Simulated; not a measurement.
## Cost against accuracy in the optics of AlTlTe2 (model structure)

How far do the settings move the optical read-outs of AlTlTe2 (model structure)? The cell was made here by substitution or stacking, whether or not such a phase is known. It was built so: All Fe replaced by Al and Se replaced by Te in the I-4m2 structure of TlFeSe2.

Main program and level: unnamed code; DFT, PBE, plane-wave PAW, default files, scalar-relativistic, independent-particle optical response without local fields.

Most raw output is cut from this account.

## Step 1: Starting point

It takes space group I-4m2 (No. 119, tetragonal). The conventional cell has a = 3.938 Å, b = 3.938 Å, c = 14.905 Å, α = 90.00°, β = 90.00°, γ = 90.00°. Nearest to Tl lie 8 Te at 3.55 Å. Te has 2 Al at 2.49 Å and 4 Tl at 3.55 Å nearest. Al has 4 Te at 2.49 Å nearest. All Fe replaced by Al and Se replaced by Te in the I-4m2 structure of TlFeSe2. Farther neighbours and most contacts between anions are not listed.

## Step 2: Relaxation

The structure was built or cut out here, so it is relaxed before any spectrum is computed.

This step: DFT, PBE, plane-wave PAW, default files, scalar-relativistic, relaxation.

input.yaml

```yaml
crystal:
  lattice:
    - [-1.96891725, 1.96891725, 7.45268535]
    - [1.96891725, -1.96891725, 7.45268535]
    - [1.96891725, 1.96891725, -7.45268535]
  atoms:
    - { symbol: Tl, position: [0.0, 0.0, 0.0] }
    - { symbol: Te, position: [0.352091, 0.352091, 0.0] }
    - { symbol: Te, position: [0.647909, 0.647909, 0.0] }
    - { symbol: Al, position: [0.25, 0.75, 0.5] }
kpoints:
  mp_grid: { grid: [8, 8, 8] }
scf:
  occupations: { method: fermi_dirac, width: 0.05 }
hamiltonian:
  xc: pbe
  pseudopotentials: { kind: paw }
output:
  forces: true
  stress: true
relax:
  f_tol: 0.02
  max_steps: 50
  cell: {}
```

Started as:

```console
$ dft run input.yaml --threads 4 --pin off --max-ram 8192MiB --backend cpu --events-out ev --progress --plain --runs-dir out
```

Run time: 25 s. Hardware: 4 threads of Arm Neoverse V2, shared host; peak memory 0.52 GiB.

Relaxation path:

| step | energy less that of the first step (eV) | largest force component (eV/Å) | pressure (GPa) | volume (Å³) |
| --- | --- | --- | --- | --- |
| 1 | 0.0000 | 1.6570 | 8.64 | 115.57 |
| 2 | -0.5292 | 0.3445 | 0.16 | 129.71 |
| 3 | -0.5611 | 0.0416 | -0.17 | 133.46 |
| 4 | -0.5623 | 0.0046 | -0.05 | 132.62 |
| 5 | -0.5624 | 0.0000 | 0.00 | 132.36 |
| 6* | -0.5662 | 0.0001 | 0.01 | 132.36 |

Relaxation steps marked * repeat the geometry before them on a plane-wave basis chosen anew for their cell, so energy and pressure can jump there.

The run keeps the 8 symmetry operations that it works with, so distortions that break them were not tested.

| conventional cell, symmetrised | before | after | change |
| --- | --- | --- | --- |
| a (Å) | 3.938 | 4.206 | +6.8 % |
| b (Å) | 3.938 | 4.206 | +6.8 % |
| c (Å) | 14.905 | 14.965 | +0.4 % |
| volume (Å³/atom) | 28.89 | 33.09 | +14.5 % |

The atoms that moved most (Å, as changes of fractional coordinates times the final cell):

| atom | dx | dy | dz | length |
| --- | --- | --- | --- | --- |
| Te3 | 0.000 | 0.000 | -0.110 | 0.110 |
| Te2 | 0.000 | 0.000 | 0.110 | 0.110 |

Final coordinates:

```xyz
4
Lattice="-2.1029 2.1029 7.4827 2.1029 -2.1029 7.4827 2.1029 2.1029 -7.4827" Properties=species:S:1:pos:R:3 pbc="T T T"
Tl    0.0000    0.0000    0.0000
Te    0.0000    0.0000    5.3796
Te    0.0000    0.0000    9.5859
Al    2.1029    0.0000    3.7414
```

The relaxation ends with a largest force component of 1.1e-4 eV/Å and a pressure of 0.01 GPa.

## Step 3: Spectrum

With the density converged, the vertical transitions are summed over the zone.

This step: DFT, PBE, plane-wave PAW, default files, scalar-relativistic, independent-particle optical response without local fields.

input.yaml

```yaml
crystal:
  lattice:
    - [-2.1029090489, 2.1029090489, 7.4827127841]
    - [2.1029090489, -2.1029090489, 7.4827127841]
    - [2.1029090489, 2.1029090489, -7.4827127841]
  atoms:
    - { symbol: Tl, position: [0.0, 0.0, 0.0] }
    - { symbol: Te, position: [0.3594667111, 0.3594667111, 0.0] }
    - { symbol: Te, position: [0.6405332889, 0.6405332889, 0.0] }
    - { symbol: Al, position: [0.25, 0.75, 0.5] }
kpoints:
  mp_grid: { grid: [8, 8, 8] }
scf:
  occupations: { method: fixed }
hamiltonian:
  xc: pbe
  pseudopotentials: { kind: paw }
output:
  optics:
    e_range: [0, 22]
    de: 0.05
    sigma: 0.2
    nscf_kmesh: { grid: [12, 12, 12] }
    bands: { spectra_wanted_up_to: 22 }
```

Run time: 3.2 min. Hardware: 4 threads; peak memory 3.7 GiB.

This step gave:

```
electronic dielectric constant ε∞, mean over x, y and z (by symmetry where fewer were run)                                                          : 11.35
absorption onset, first axis (α over 10⁴ cm⁻¹, or the direct gap if that lies higher)                                                               : 1.022 eV
main peak of Im epsilon, first axis                                                                                                                 : 3.590 eV
centre of weight of the strongest loss peak in the window                                                                                           : 14.92 eV
photocurrent from vertical transitions in a film 500 nm thick on a perfect mirror (two passes), AM1.5G, no front reflection, all carriers collected : 46.74 mA/cm²
least direct gap on the mesh                                                                                                                        : 0.9572 eV
bands summed                                                                                                                                        : 89
spectra valid up to                                                                                                                                 : 28.74 eV
program's estimate of the k-sum error in Im epsilon                                                                                                 : 0.09 %
electrons in the f-sum                                                                                                                              : 37.20
```

The Im ε by photon energy; read off at these points:

| photon energy (eV) | E ∥ x or y | E ∥ z |
| --- | --- | --- |
| 0.0 | 0 | 0 |
| 1.0 | 0.624 | 0.0266 |
| 2.0 | 5.06 | 7.17 |
| 3.0 | 15.2 | 14.4 |
| 3.3 | 17.2 | 20.7 |
| 3.6 | 17.5 | 19.3 |
| 4.0 | 13.7 | 14.4 |
| 5.0 | 8.31 | 8.46 |
| 6.0 | 4.10 | 4.92 |
| 7.0 | 4.25 | 3.98 |
| 8.0 | 2.63 | 2.52 |
| 9.0 | 1.87 | 1.14 |
| 10.0 | 1.04 | 1.01 |
| 11.0 | 0.648 | 0.710 |
| 12.0 | 0.576 | 0.604 |
| 13.0 | 0.762 | 0.697 |
| 14.0 | 0.696 | 0.632 |
| 15.0 | 0.566 | 0.563 |
| 16.0 | 0.388 | 0.402 |
| 17.0 | 0.268 | 0.268 |
| 18.0 | 0.212 | 0.211 |
| 19.0 | 0.177 | 0.154 |
| 20.0 | 0.180 | 0.160 |
| 21.0 | 0.175 | 0.163 |
| 22.0 | 0.170 | 0.151 |

The Im ε (E ∥ x or y) has its highest peak at 3.6 eV. 

## Step 4: Sum at the mesh points, 11×11×11

Without k·p interpolation the sum runs over the mesh points alone, as most programs do it; it is cheaper and noisier.

Changes to input.yaml since step 3:

```diff
@@ -22,3 +22,4 @@
     sigma: 0.2
-    nscf_kmesh: { grid: [12, 12, 12] }
+    nscf_kmesh: { grid: [11, 11, 11] }
+    kdotp_interpolation: "off"
     bands: { spectra_wanted_up_to: 22 }
```

The job ended after 72 s (4 threads; peak memory 1.6 GiB; 4.7 min of CPU time).

Read-outs, printed or worked out from the files:

* electronic dielectric constant ε∞, mean over x, y and z (by symmetry where fewer were run): 11.42
* centre of weight of the strongest loss peak in the window: 14.90 eV
* least direct gap on the mesh: 0.9378 eV
* spectra valid up to: 28.75 eV
* electrons in the f-sum: 37.21

The sum runs over mesh points 0.19 Å⁻¹ apart with no interpolation, so peaks are partly noise of the mesh and static values carry its error.

The runs together, line E ∥ x or y. The Im ε, E ∥ x or y by photon energy; read off at these points:

| photon energy (eV) | base run | sum at the mesh points, 11×11×11 |
| --- | --- | --- |
| 0.0 | 0 | 0 |
| 1.0 | 0.624 | 0.933 |
| 2.0 | 5.06 | 5.11 |
| 3.0 | 15.2 | 13.7 |
| 3.4 | 17.2 | 17.8 |
| 3.6 | 17.5 | 17.6 |
| 4.0 | 13.7 | 13.5 |
| 5.0 | 8.31 | 7.68 |
| 6.0 | 4.10 | 4.30 |
| 7.0 | 4.25 | 4.33 |
| 8.0 | 2.63 | 2.57 |
| 9.0 | 1.87 | 1.87 |
| 10.0 | 1.04 | 1.03 |
| 11.0 | 0.648 | 0.715 |
| 12.0 | 0.576 | 0.556 |
| 13.0 | 0.762 | 0.773 |
| 14.0 | 0.696 | 0.693 |
| 15.0 | 0.566 | 0.575 |
| 16.0 | 0.388 | 0.384 |
| 17.0 | 0.268 | 0.256 |
| 18.0 | 0.212 | 0.217 |
| 19.0 | 0.177 | 0.169 |
| 20.0 | 0.180 | 0.183 |
| 21.0 | 0.175 | 0.179 |
| 22.0 | 0.170 | 0.172 |

ε∞ stays at 11.4, the least direct gap goes from 0.957 to 0.938 eV and the centre of weight of the strongest loss peak stays at 14.9 eV, in 38 % of the base run's time.

## Step 5: Norm-conserving files

The geometry of step 3 again, with the potentials and the cutoff changed.

Another family of potentials for the same physics.

This step: DFT, PBE, plane waves, norm-conserving files, scalar-relativistic, independent-particle optical response without local fields.

Changes to input.yaml since step 4:

```diff
@@ -16,3 +16,3 @@
   xc: pbe
-  pseudopotentials: { kind: paw }
+  pseudopotentials: { kind: nc }
 output:
@@ -22,4 +22,3 @@
     sigma: 0.2
-    nscf_kmesh: { grid: [11, 11, 11] }
-    kdotp_interpolation: "off"
+    nscf_kmesh: { grid: [12, 12, 12] }
     bands: { spectra_wanted_up_to: 22 }
```

The cutoff isn't typed and follows the default for these files.

The job ended after 16 min (4 threads; peak memory 6 GiB).

Read-outs, printed or worked out from the files:

| Item | Value |
| --- | --- |
| electronic dielectric constant ε∞, mean over x, y and z (by symmetry where fewer were run) | 11.37 |
| main peak of Im epsilon, first axis | 3.587 eV |
| centre of weight of the strongest loss peak in the window | 14.88 eV |
| least direct gap on the mesh | 0.9576 eV |
| spectra valid up to | 28.78 eV |
| program's estimate of the k-sum error in Im epsilon | 0.14 % |
| electrons in the f-sum | 37.15 |

The runs together, line E ∥ x or y. Table of Im ε, E ∥ x or y by photon energy; read off at these points:

| photon energy (eV) | base run | norm-conserving files |
| --- | --- | --- |
| 0.50 | 4.8e-4 | 4.8e-4 |
| 1.00 | 0.624 | 0.626 |
| 1.50 | 2.51 | 2.51 |
| 2.00 | 5.06 | 5.07 |
| 2.50 | 9.34 | 9.36 |
| 3.00 | 15.2 | 15.2 |
| 3.50 | 17.3 | 17.3 |
| 3.60 | 17.5 | 17.4 |
| 4.00 | 13.7 | 13.7 |
| 4.50 | 11.2 | 11.2 |
| 5.00 | 8.31 | 8.33 |
| 5.50 | 7.81 | 7.80 |
| 6.00 | 4.10 | 4.10 |
| 6.50 | 4.92 | 4.91 |
| 7.00 | 4.25 | 4.25 |
| 7.50 | 2.98 | 2.98 |
| 8.00 | 2.63 | 2.64 |
| 8.50 | 2.26 | 2.26 |
| 9.00 | 1.87 | 1.88 |
| 9.50 | 1.29 | 1.30 |
| 10.00 | 1.04 | 1.04 |
| 10.50 | 0.787 | 0.791 |
| 11.00 | 0.648 | 0.653 |
| 11.50 | 0.547 | 0.549 |
| 12.00 | 0.576 | 0.577 |
| 12.50 | 0.641 | 0.644 |
| 13.00 | 0.762 | 0.767 |
| 13.50 | 0.610 | 0.613 |
| 14.00 | 0.696 | 0.700 |
| 14.50 | 0.637 | 0.642 |
| 15.00 | 0.566 | 0.570 |
| 15.50 | 0.479 | 0.484 |
| 16.00 | 0.388 | 0.391 |
| 16.50 | 0.360 | 0.363 |
| 17.00 | 0.268 | 0.269 |
| 17.50 | 0.234 | 0.235 |
| 18.00 | 0.212 | 0.213 |
| 18.50 | 0.190 | 0.191 |
| 19.00 | 0.177 | 0.178 |
| 19.50 | 0.171 | 0.172 |
| 20.00 | 0.180 | 0.182 |
| 20.50 | 0.175 | 0.176 |
| 21.00 | 0.175 | 0.177 |
| 21.50 | 0.171 | 0.172 |
| 22.00 | 0.170 | 0.171 |

ε∞ stays at 11.4, the least direct gap hardly moves (0.9572 to 0.9576 eV), the onset stays at 1.02 eV and the main peak stays at 3.59 eV, at 5.0 times the base run's time.

## Step 6: All-electron LAPW

An all-electron basis checks the pseudopotential approximation; it sums at mesh points, without interpolation.

This step: DFT, PBE, all-electron LAPW, scalar-relativistic, independent-particle optical response without local fields.

Changes to input.yaml since step 5:

```diff
@@ -16,3 +16,3 @@
   xc: pbe
-  pseudopotentials: { kind: nc }
+  pseudopotentials: { kind: all_electron, lapw: {} }
 output:
```

Elapsed: 5.4 min, on 4 threads; peak memory 1.9 GiB.

Read-outs, printed or worked out from the files:

```
centre of weight of the strongest loss peak in the window : 15.20 eV
least direct gap on the mesh                              : 0.9595 eV
bands summed                                              : 130
spectra valid up to                                       : 34.08 eV
electrons in the f-sum                                    : 46.60
```

The sum runs over mesh points 0.18 Å⁻¹ apart with no interpolation, so peaks are partly noise of the mesh and static values carry its error.

The runs together, line E ∥ x or y. Im ε, E ∥ x or y against photon energy; read off at these points:

| photon energy (eV) | base run | all-electron LAPW |
| --- | --- | --- |
| 0.50 | 4.8e-4 | 0.00109 |
| 1.00 | 0.624 | 0.913 |
| 1.50 | 2.51 | 2.64 |
| 2.00 | 5.06 | 4.80 |
| 2.50 | 9.34 | 10.8 |
| 3.00 | 15.2 | 14.3 |
| 3.40 | 17.2 | 18.2 |
| 3.50 | 17.3 | 17.7 |
| 3.60 | 17.5 | 17.2 |
| 4.00 | 13.7 | 13.6 |
| 4.50 | 11.2 | 11.8 |
| 5.00 | 8.31 | 7.68 |
| 5.50 | 7.81 | 8.07 |
| 6.00 | 4.10 | 4.31 |
| 6.50 | 4.92 | 4.98 |
| 7.00 | 4.25 | 4.26 |
| 7.50 | 2.98 | 2.98 |
| 8.00 | 2.63 | 2.78 |
| 8.50 | 2.26 | 2.16 |
| 9.00 | 1.87 | 1.88 |
| 9.50 | 1.29 | 1.28 |
| 10.00 | 1.04 | 1.07 |
| 10.50 | 0.787 | 0.822 |
| 11.00 | 0.648 | 0.613 |
| 11.50 | 0.547 | 0.548 |
| 12.00 | 0.576 | 0.603 |
| 12.50 | 0.641 | 0.643 |
| 13.00 | 0.762 | 0.773 |
| 13.50 | 0.610 | 0.600 |
| 14.00 | 0.696 | 0.697 |
| 14.50 | 0.637 | 0.648 |
| 15.00 | 0.566 | 0.567 |
| 15.50 | 0.479 | 0.477 |
| 16.00 | 0.388 | 0.385 |
| 16.50 | 0.360 | 0.357 |
| 17.00 | 0.268 | 0.280 |
| 17.50 | 0.234 | 0.228 |
| 18.00 | 0.212 | 0.206 |
| 18.50 | 0.190 | 0.190 |
| 19.00 | 0.177 | 0.181 |
| 19.50 | 0.171 | 0.166 |
| 20.00 | 0.180 | 0.175 |
| 20.50 | 0.175 | 0.178 |
| 21.00 | 0.175 | 0.174 |
| 21.50 | 0.171 | 0.172 |
| 22.00 | 0.170 | 0.166 |

ε∞ stays at 11.4, the least direct gap goes from 0.957 to 0.960 eV and the centre of weight of the strongest loss peak goes from 14.9 to 15.2 eV, at 1.7 times the base run's time. This run lacks the estimate for the higher bands; the summed bands alone gave 11.3 in the other. Part of this change is the error of a sum at mesh points without interpolation, not the method.

## Step 7: Second-order susceptibility

The static χ(2) follows from first-order wave functions by the 2n+1 theorem, local fields included.

This step: DFT, PBE, plane-wave PAW, default files, scalar-relativistic, static second-order response by perturbation theory.

input.yaml, the sections that differ from step 6:

```yaml
hamiltonian:
  xc: pbe
  pseudopotentials: { kind: paw }
dielectric:
  raman: true
# crystal, kpoints, scf: as in step 6
# output: removed
```

It took 23 min on 4 threads; peak memory 4.7 GiB.

The run was cut off at the time limit after its SCF cycle had converged; no result of it is taken.

## Step 8: The ladder

Missteps, static runs and runs along another axis are left out of this table.

Times are for 4 threads of Arm Neoverse V2, shared host. The runs compared:

| no. | run | least direct gap on the mesh (eV) | centre of weight of the strongest loss peak in the window (eV) | electronic dielectric constant ε∞, mean over x, y and z (by symmetry where fewer were run) | time | memory (GiB) |
| --- | --- | --- | --- | --- | --- | --- |
| 1 | spectrum | 0.9572 | 14.92 | 11.35 | 3.2 min | 3.7 |
| 2 | sum at the mesh points, 11×11×11 (k not converged) | 0.9378 | 14.90 | 11.42 | 72 s | 1.6 |
| 3 | norm-conserving files | 0.9576 | 14.88 | 11.37 | 16 min | 6.0 |
| 4 | all-electron LAPW (k not converged) | 0.9595 | 15.20 | 11.37 | 5.4 min | 1.9 |

## Step 9: Summary of results

```
electronic dielectric constant ε∞, mean over x, y and z (by symmetry where fewer were run) (independent particles)                                  : 11.4
absorption onset, first axis (α over 10⁴ cm⁻¹, or the direct gap if that lies higher)                                                               : 1.02 eV
main peak of Im epsilon, first axis                                                                                                                 : 3.59 eV
centre of weight of the strongest loss peak in the window, first axis                                                                               : 14.9 eV
photocurrent from vertical transitions in a film 500 nm thick on a perfect mirror (two passes), AM1.5G, no front reflection, all carriers collected : 46.7 mA/cm²
```

**Reading.** ε∞ changes by under 1 % in “all-electron LAPW, against the summed bands alone”, “sum at the mesh points, 11×11×11” and “norm-conserving files”. The absorption coefficient passes 10⁴ cm⁻¹ at 1.02 eV, in the infrared, so it absorbs across the visible. Across the runs of step 8 the least direct gap on the mesh runs from 0.938 eV (sum at the mesh points, 11×11×11 (k not converged)) to 0.960 eV (all-electron LAPW (k not converged)), while the wall time spans a factor of 13. Excitons and phonon-assisted transitions are missing, and so are local fields; PBE gaps are as a rule too small, which pulls the onset down and ε∞ up, while the missing spin-orbit coupling works the other way with such heavy atoms. In the base run ε includes the program's bounded estimate of what the bands above those summed add. Spin-orbit coupling is left out although heavy atoms are present. The cell grew by 15 % in the relaxation, which can come from the guessed start or, where layers or molecules are weakly bound, from the missing dispersion term; a larger cell lowers ε. Besides steps told in other documents, this task had 1 step that ran out of time; those not told in a step above aren't shown.

[Logs are printed without paths, hosts, clocks, repeated set-up lines and the standing remarks that a program may print on its own settings, such as how far it seeks lower states.]

[Hosts, paths, dates, database ids (printed as entryN), source tags and the programs' standing remarks are cut or masked in the printed files.]
